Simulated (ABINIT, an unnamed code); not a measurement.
# LiBr (P6_3mc): one start, several treatments of the self-energy

Aim: compare treatments of exchange, screening and correlation for the gap of LiBr (P6_3mc).

Calculated with ABINIT 10.8.3; LDA and many-body steps on it, plane waves.

### Step 1. The structure

The structure is hexagonal, space group P6_3mc (No. 186). Conventional cell: a = 4.140 Å, b = 4.140 Å, c = 6.693 Å, α = 90.00°, β = 90.00°, γ = 120.00°. Li has 4 Br at 2.52 to 2.54 Å nearest. Nearest to Br lie 4 Li at 2.52 to 2.54 Å. Farther neighbours and most contacts between anions are not listed.

The cell and positions are those that the Materials Project relaxed with its own functionals (PBE, PBE+U or r2SCAN), kept fixed. This is not the form that LiBr usually takes at ambient conditions.

### Step 2. Empty states on the mesh, 3×3×2 mesh, 187 bands

This step: ABINIT 10.8.3; DFT, LDA, plane waves, norm-conserving pseudopotentials.

The sums over transitions need many empty states on a uniform mesh; this step solves for them.

run.abi

```
acell 3*1.0 Angstrom
rprim 
  4.139870978409 -0.000000000002 0.000000000000
  -2.069935489203 3.585233435693 0.000000000000
  0.000000000000 0.000000000000 6.693291490000
ntypat 2
znucl 3 35
natom 4
typat 1 1 2 2
xred 
  0.666666666667 0.333333333333 0.876875240000
  0.333333333333 0.666666666667 0.376875240000
  0.666666666667 0.333333333333 0.498122760000
  0.333333333333 0.666666666667 0.998122760000
pp_dirpath "pseudos"
pseudos "Li.upf, Br.upf"
ecut 33
ngkpt 3 3 2
nshiftk 1
shiftk 0 0 0
kptopt 1
chksymbreak 0
iscf -2
irdden 1
istwfk *1
nband 187
nbdbuf 16
tolwfr 1e-09
nstep 60
prtvol 0
indata_prefix "in"
outdata_prefix "out"
tmpdata_prefix "tmp"
```

Run with:

```sh
$ OMP_NUM_THREADS=1 mpirun -n 4 abinit run.abi > log
```

Numbers of over 12 decimals in the logs are rounded to 6 here.

The program printed:

```text
.Version 10.8.3 of ABINIT. v10.8.2 released Aug 2026.

 Symmetries : space group P6_3 m c (#186); Bravais hP (primitive hexag.)
[... echo of the input left out ...]
== DATASET  1 ==================================================================
-   mpi_nproc: 4, omp_nthreads: 1 (-1 if OMP is not activated)

--- !DatasetInfo
iteration_state: {dtset: 1, }
dimensions: {natom: 4, nkpt: 6, mband: 187, nsppol: 1, nspinor: 1, nspden: 1, mpw: 6102, }
cutoff_energies: {ecut:  33.0, pawecutdg:  -1.0, }
[...]
2.86863    2.86921    2.86921    2.89306    2.89423    2.89710    2.91231    2.91231
   2.91816    2.91816    2.92679    2.92679    2.95209    2.96328    2.96329    2.96652
   2.97762    2.98214    3.01184
 prteigrs : prtvol=0 or 1, do not print more k-points.

== END DATASET(S) ==============================================================
================================================================================

 -outvars: echo values of variables after computation  --------
            nband         187
             nkpt           6
          spgroup         186
 [... the other variables as echoed above ...]

 Calculation completed.
```

Elapsed: 96 s, on 4 MPI ranks of Arm Neoverse V1, shared host; peak memory 0.42 GiB; 6.4 min of CPU time.

Numbers from this step:

| Property | Result |
| --- | --- |
| gap | 4.634 eV |
| k of the valence top | 0, 0, 0 |
| k of the conduction bottom | 0, 0, 0 |
| least direct gap | 4.634 eV |
| k points computed | 6 |
| lowest point of the top converged band, above the valence top | 75.5236 eV |

On this mesh the gap is 4.634 eV.

The density comes from a self-consistent run that is not shown.

### Step 3. Screening, 3×3×2 mesh, 75 bands, screening to 114.3 eV

The RPA dielectric matrix is built and inverted for each q.

This step: RPA screening on LDA, plane waves, norm-conserving pseudopotentials.

run.abi, as its differences from that of step 2:

```diff
@@ -22,10 +22,11 @@
 chksymbreak 0
-iscf -2
-irdden 1
 istwfk *1
-nband 187
-nbdbuf 16
-tolwfr 1e-09
-nstep 60
-prtvol 0
+occopt 1
+irdwfk 1
+optdriver 3
+nband 75
+ecuteps 4.2
+inclvkb 2
+awtr 1
+symchi 1
 indata_prefix "in"
```

The program printed:

```text
.Version 10.8.3 of ABINIT. v10.8.2 released Aug 2026.

 Symmetries : space group P6_3 m c (#186); Bravais hP (primitive hexag.)
[... echo of the input left out ...]
== DATASET  1 ==================================================================
-   mpi_nproc: 4, omp_nthreads: 1 (-1 if OMP is not activated)

--- !DatasetInfo
iteration_state: {dtset: 1, }
dimensions: {natom: 4, nkpt: 6, mband: 75, nsppol: 1, nspinor: 1, nspden: 1, mpw: 6102, }
cutoff_energies: {ecut:  33.0, pawecutdg:  -1.0, }
electrons: {nelect:   2.00000000E+01, charge:   0.00000000E+00, occopt:   1.00000000E+00, tsmear:   1.00000000E-02, }

 SCREENING: Calculation of the susceptibility and dielectric matrices

 Based on a program developped by R.W. Godby, V. Olevano, G. Onida, and L. Reining.
 Incorporated in ABINIT by V. Olevano, G.-M. Rignanese, and M. Torrent.
.Using double precision arithmetic ; gwpc =  8

[... cell and pseudopotentials left out ...]
--------------------------------------------------------------------------------

 ==== K-mesh for the wavefunctions ====
 Number of points in the irreducible wedge :     6
[... list of points left out ...]
 Together with 12 symmetry operations and time-reversal symmetry
 yields    18 points in the full Brillouin Zone.

 ==== Q-mesh for the screening function ====
 Number of points in the irreducible wedge :     6
[... list of points left out ...]
 Together with 12 symmetry operations and time-reversal symmetry
 yields    18 points in the full Brillouin Zone.

 setmesh: FFT mesh size selected  =    25x   25x   48
          total number of points  =        30000

 vcoul_init : cutoff-mode = AUXILIARY_FUNCTION
 q-points for optical limit:   1
     1)      0.000010    0.000020    0.000030

- screening: taking advantage of time-reversal symmetry
- Maximum band index for partially occupied states nbvw = 10
- Remaining bands to be divided among processors   nbcw = 65
- Number of bands treated by each node ~16

 Number of electrons calculated from density =   20.0000; Expected =   20.0000
 average of density, n =  0.029832
 r_s =    2.0002
 omega_plasma =   16.6610 [eV]

 calculating chi0 at frequencies [eV] :
  1    0.000000E+00    0.000000E+00
  2    0.000000E+00    1.666097E+01

--------------------------------------------------------------------------------
  q-point number  1        q = ( 0.000000, 0.000000, 0.000000) [r.l.u.]
--------------------------------------------------------------------------------
[... chi0 elements left out ...]
 For q-point:  0.000010 0.000020 0.000030
  dielectric constant =   2.8127
  dielectric constant without local fields =   3.3647

  Average fulfillment of the sum rule on Im[epsilon] for q-point    1 :     69.30  [%]
[... wings left out ...]
  q-point number  2        q = ( 0.333333, 0.000000, 0.000000) [r.l.u.]
--------------------------------------------------------------------------------
[... chi0 elements left out ...]
  Average fulfillment of the sum rule on Im[epsilon] for q-point    2 :     75.46  [%]

 [... 4 further q-points ...]
```

Elapsed: 10 s, on 4 MPI ranks; peak memory 0.71 GiB.

Numbers from this step:

```
ε∞ with local fields, on this mesh, along the program's q direction : 2.813
the same without local fields                                       : 3.365
plasma frequency                                                    : 16.66 eV
plane waves in the screening matrix                                 : 287
```

Local fields lower ε∞ by 16 %. On a Γ-centred mesh this coarse the value itself is usually too large, while a short band sum pulls it down.

### Step 4. G0W0, Godby-Needs plasmon pole

The self-energy is evaluated for the states that the input lists, and the levels follow from it, in one-shot runs by the linearised quasiparticle equation.

This step: G0W0 on LDA, plane waves, norm-conserving pseudopotentials.

run.abi, as its differences from that of step 3:

```diff
@@ -25,8 +25,15 @@
 irdwfk 1
-optdriver 3
+optdriver 4
 nband 75
+gwcalctyp 0
+ecutsigx 33
+symsigma 1
+nkptgw 1
+kptgw 
+  0.0000000000 0.0000000000 0.0000000000
+bdgw 
+  8 12
 ecuteps 4.2
-inclvkb 2
-awtr 1
-symchi 1
+irdscr 1
+ppmodel 1
 indata_prefix "in"
```

The program printed:

```text
.Version 10.8.3 of ABINIT. v10.8.2 released Aug 2026.

 Symmetries : space group P6_3 m c (#186); Bravais hP (primitive hexag.)
[... echo of the input left out ...]
== DATASET  1 ==================================================================
-   mpi_nproc: 4, omp_nthreads: 1 (-1 if OMP is not activated)

--- !DatasetInfo
iteration_state: {dtset: 1, }
dimensions: {natom: 4, nkpt: 6, mband: 75, nsppol: 1, nspinor: 1, nspden: 1, mpw: 6102, }
cutoff_energies: {ecut:  33.0, pawecutdg:  -1.0, }
electrons: {nelect:   2.00000000E+01, charge:   0.00000000E+00, occopt:   1.00000000E+00, tsmear:   1.00000000E-02, }

 SIGMA: Calculation of the GW corrections

 Based on a program developped by R.W. Godby, V. Olevano, G. Onida, and L. Reining.
 Incorporated in ABINIT by V. Olevano, G.-M. Rignanese, and M. Torrent.
.Using double precision arithmetic ; gwpc =  8

[... cell and pseudopotentials left out ...]
--------------------------------------------------------------------------------

 ==== K-mesh for the wavefunctions ====
 Number of points in the irreducible wedge :     6
[... list of points left out ...]
 Together with 12 symmetry operations and time-reversal symmetry
 yields    18 points in the full Brillouin Zone.

 ==== Q-mesh for screening function ====
 Number of points in the irreducible wedge :     6
[... list of points left out ...]
 Together with 12 symmetry operations and time-reversal symmetry
 yields    18 points in the full Brillouin Zone.

 vcoul_init : cutoff-mode = AUXILIARY_FUNCTION
 q-points for optical limit:   1
     1)      0.000010    0.000020    0.000030
 setmesh: FFT mesh size selected  =    36x   36x   72
          total number of points  =        93312

 Number of electrons calculated from density =   20.0000; Expected =   20.0000
 average of density, n =  0.029832
 r_s =    2.0002
 omega_plasma =   16.6610 [eV]

 === KS Band Gaps ===
  >>>> For spin  1
   Minimum direct gap =   4.6339 [eV], located at k-point      :   0.0000  0.0000  0.0000
   Fundamental gap    =   4.6339 [eV], Top of valence bands at :   0.0000  0.0000  0.0000
                                       Bottom of conduction at :   0.0000  0.0000  0.0000
 SIGMA fundamental parameters:
 PLASMON POLE MODEL  1
 number of plane-waves for SigmaX                 6039
 number of plane-waves for SigmaC and W            287
 number of plane-waves for wavefunctions          6039
 number of bands                                    75
 number of independent spin polarizations            1
 number of spinorial components                      1
 number of k-points in IBZ                           6
 number of q-points in IBZ                           6
 number of symmetry operations                      12
 number of k-points in BZ                           18
 number of q-points in BZ                           18
 number of frequencies for dSigma/dE                 9
 frequency step for dSigma/dE [eV]                0.25
 number of omega for Sigma on real axis              0
 max omega for Sigma on real axis  [eV]           0.00
 zcut for avoiding poles [eV]                     0.10

 EPSILON^-1 parameters (SCR file):
 dimension of the eps^-1 matrix on file            287
 dimension of the eps^-1 matrix used               287
 number of plane-waves for wavefunctions          6039
 number of bands                                    75
 number of q-points in IBZ                           6
 number of frequencies                               2
 number of real frequencies                          1
 number of imag frequencies                          1

 matrix elements of self-energy operator (all in [eV])

 Perturbative Calculation

--- !SelfEnergy_ee
iteration_state: {dtset: 1, }
kpoint     : [   0.000,    0.000,    0.000, ]
spin       : 1
KS_gap     :    4.634
QP_gap     :    7.051
Delta_QP_KS:    2.417
data: !SigmaeeData |
     Band     E0 <VxcDFT>   SigX SigC(E0)      Z dSigC/dE  Sig(E)    E-E0       E
        8  -1.089 -12.919 -16.584   2.154   0.814  -0.228 -14.149  -1.230  -2.319
        9  -1.089 -12.919 -16.584   2.154   0.814  -0.228 -14.149  -1.230  -2.319
       10  -1.047 -12.934 -16.521   2.105   0.815  -0.228 -14.141  -1.207  -2.254
       11   3.587  -7.533  -3.325  -2.790   0.853  -0.173  -6.323   1.210   4.796
       12   5.619  -8.015  -3.455  -2.894   0.848  -0.179  -6.603   1.412   7.031

== END DATASET(S) ==============================================================
================================================================================

 -outvars: echo values of variables after computation  --------
           etotal      0.0000000000E+00
            nband          75
             nkpt           6
          spgroup         186
 [... the other variables as echoed above ...]

 Calculation completed.
```

The job ended after 4.8 s (4 MPI ranks; peak memory 0.63 GiB).

Numbers from this step:

- G0W0 gap on the points computed: 7.050 eV
- starting gap on the mesh: 4.634 eV
- k of the valence top: 0, 0, 0
- k of the conduction bottom: 0, 0, 0
- Z at the valence top: 0.815
- Z at the conduction bottom: 0.853
- least direct G0W0 gap on the computed points: 7.050 eV

The gap on the mesh goes from 4.63 eV to 7.05 eV, a correction of +2.42 eV.

### Step 5. G0W0, Hybertsen-Louie plasmon pole

run.abi, as its differences from that of step 4:

```diff
@@ -37,3 +37,3 @@
 irdscr 1
-ppmodel 1
+ppmodel 2
 indata_prefix "in"
```

The program printed:

```text
.Version 10.8.3 of ABINIT. v10.8.2 released Aug 2026.

 Symmetries : space group P6_3 m c (#186); Bravais hP (primitive hexag.)
[... echo of the input left out ...]
== DATASET  1 ==================================================================
-   mpi_nproc: 4, omp_nthreads: 1 (-1 if OMP is not activated)

--- !DatasetInfo
iteration_state: {dtset: 1, }
dimensions: {natom: 4, nkpt: 6, mband: 75, nsppol: 1, nspinor: 1, nspden: 1, mpw: 6102, }
cutoff_energies: {ecut:  33.0, pawecutdg:  -1.0, }
electrons: {nelect:   2.00000000E+01, charge:   0.00000000E+00, occopt:   1.00000000E+00, tsmear:   1.00000000E-02, }

 SIGMA: Calculation of the GW corrections

 Based on a program developped by R.W. Godby, V. Olevano, G. Onida, and L. Reining.
 Incorporated in ABINIT by V. Olevano, G.-M. Rignanese, and M. Torrent.
.Using double precision arithmetic ; gwpc =  8

[... cell and pseudopotentials left out ...]
--------------------------------------------------------------------------------

 ==== K-mesh for the wavefunctions ====
 Number of points in the irreducible wedge :     6
[... list of points left out ...]
 Together with 12 symmetry operations and time-reversal symmetry
 yields    18 points in the full Brillouin Zone.

 ==== Q-mesh for screening function ====
 Number of points in the irreducible wedge :     6
[... list of points left out ...]
 Together with 12 symmetry operations and time-reversal symmetry
 yields    18 points in the full Brillouin Zone.

 vcoul_init : cutoff-mode = AUXILIARY_FUNCTION
 q-points for optical limit:   1
     1)      0.000010    0.000020    0.000030
 setmesh: FFT mesh size selected  =    36x   36x   72
          total number of points  =        93312

 Number of electrons calculated from density =   20.0000; Expected =   20.0000
[...]
number of q-points in IBZ                           6
 number of symmetry operations                      12
 number of k-points in BZ                           18
 number of q-points in BZ                           18
 number of frequencies for dSigma/dE                 9
 frequency step for dSigma/dE [eV]                0.25
 number of omega for Sigma on real axis              0
 max omega for Sigma on real axis  [eV]           0.00
 zcut for avoiding poles [eV]                     0.10

 EPSILON^-1 parameters (SCR file):
 dimension of the eps^-1 matrix on file            287
 dimension of the eps^-1 matrix used               287
 number of plane-waves for wavefunctions          6039
 number of bands                                    75
 number of q-points in IBZ                           6
 number of frequencies                               2
 number of real frequencies                          1
 number of imag frequencies                          1

 matrix elements of self-energy operator (all in [eV])

 Perturbative Calculation

--- !SelfEnergy_ee
iteration_state: {dtset: 1, }
kpoint     : [   0.000,    0.000,    0.000, ]
spin       : 1
KS_gap     :    4.634
QP_gap     :    7.159
Delta_QP_KS:    2.525
data: !SigmaeeData |
     Band     E0 <VxcDFT>   SigX SigC(E0)      Z dSigC/dE  Sig(E)    E-E0       E
        8  -1.089 -12.919 -16.584   1.953   0.847  -0.180 -14.369  -1.450  -2.539
        9  -1.089 -12.919 -16.584   1.953   0.847  -0.180 -14.369  -1.450  -2.539
       10  -1.047 -12.934 -16.521   1.927   0.847  -0.181 -14.340  -1.406  -2.453
       11   3.587  -7.533  -3.325  -2.933   0.877  -0.140  -6.414   1.119   4.706
       12   5.619  -8.015  -3.455  -3.028   0.875  -0.143  -6.675   1.340   6.959

== END DATASET(S) ==============================================================
================================================================================

 -outvars: echo values of variables after computation  --------
           etotal      0.0000000000E+00
            nband          75
             nkpt           6
          spgroup         186
 [... the other variables as echoed above ...]

 Calculation completed.
```

Run time: 4.7 s. Hardware: 4 MPI ranks; peak memory 0.61 GiB; 19 s of CPU time.

This step gave:

| Quantity | Value |
| --- | --- |
| G0W0 gap on the points computed | 7.159 eV |
| starting gap on the mesh | 4.634 eV |
| k of the valence top | 0, 0, 0 |
| k of the conduction bottom | 0, 0, 0 |
| Z at the valence top | 0.847 |
| Z at the conduction bottom | 0.877 |
| least direct G0W0 gap on the computed points | 7.159 eV |

Against G0W0 in ABINIT (3×3×2 mesh, 75 bands, screening to 114.3 eV, Godby-Needs plasmon pole), the gap moves by +0.109 eV.

### Step 6. G0W0, Engel-Farid plasmon pole

run.abi, as its differences from that of step 5:

```diff
@@ -37,3 +37,3 @@
 irdscr 1
-ppmodel 2
+ppmodel 4
 indata_prefix "in"
```

The program printed:

```text
.Version 10.8.3 of ABINIT. v10.8.2 released Aug 2026.

 Symmetries : space group P6_3 m c (#186); Bravais hP (primitive hexag.)
[... echo of the input left out ...]
== DATASET  1 ==================================================================
-   mpi_nproc: 4, omp_nthreads: 1 (-1 if OMP is not activated)

--- !DatasetInfo
iteration_state: {dtset: 1, }
dimensions: {natom: 4, nkpt: 6, mband: 75, nsppol: 1, nspinor: 1, nspden: 1, mpw: 6102, }
cutoff_energies: {ecut:  33.0, pawecutdg:  -1.0, }
[...]
10  -1.047 -12.934 -16.521   1.990   0.824  -0.214 -14.249  -1.315  -2.362
       11   3.587  -7.533  -3.325  -2.877   0.860  -0.162  -6.388   1.145   4.732
       12   5.619  -8.015  -3.455  -2.966   0.856  -0.168  -6.650   1.364   6.984

== END DATASET(S) ==============================================================
================================================================================

 -outvars: echo values of variables after computation  --------
           etotal      0.0000000000E+00
            nband          75
             nkpt           6
          spgroup         186
 [... the other variables as echoed above ...]

 Calculation completed.
```

Elapsed: 3.9 s, on 4 MPI ranks; peak memory 0.6 GiB; 15 s of CPU time.

Numbers from this step:

| Quantity | Value |
| --- | --- |
| G0W0 gap on the points computed | 7.094 eV |
| starting gap on the mesh | 4.634 eV |
| k of the valence top | 0, 0, 0 |
| k of the conduction bottom | 0, 0, 0 |
| least direct G0W0 gap on the computed points | 7.094 eV |

Against G0W0 in ABINIT (3×3×2 mesh, 75 bands, screening to 114.3 eV, Godby-Needs plasmon pole), the gap moves by +0.044 eV.

(Continued in part 2 of 2.)

[Paths, hosts, dates, memory and timing lines, banners, echoed tables and standing remarks are left out of the program output.]

[Logs are printed without paths, hosts, clocks, repeated set-up lines and the standing remarks that a program may print on its own settings, such as how far it seeks lower states.]

[Runs of the session that timed out or met a known fault of the program may be left out.]

[Hosts, paths, dates, database ids (printed as entryN), source tags and the programs' standing remarks are cut or masked in the printed files.]

[G0W0 gaps are taken among the corrected bands and points alone; a level outside them can change the order at an edge.]

[Where the unnamed code stands beside ABINIT at settings called matched, ABINIT's density can come from a denser mesh and the files from another edition; pairs whose starting gaps differed by over 0.03 eV were left out, so agreement reads better than it is.]
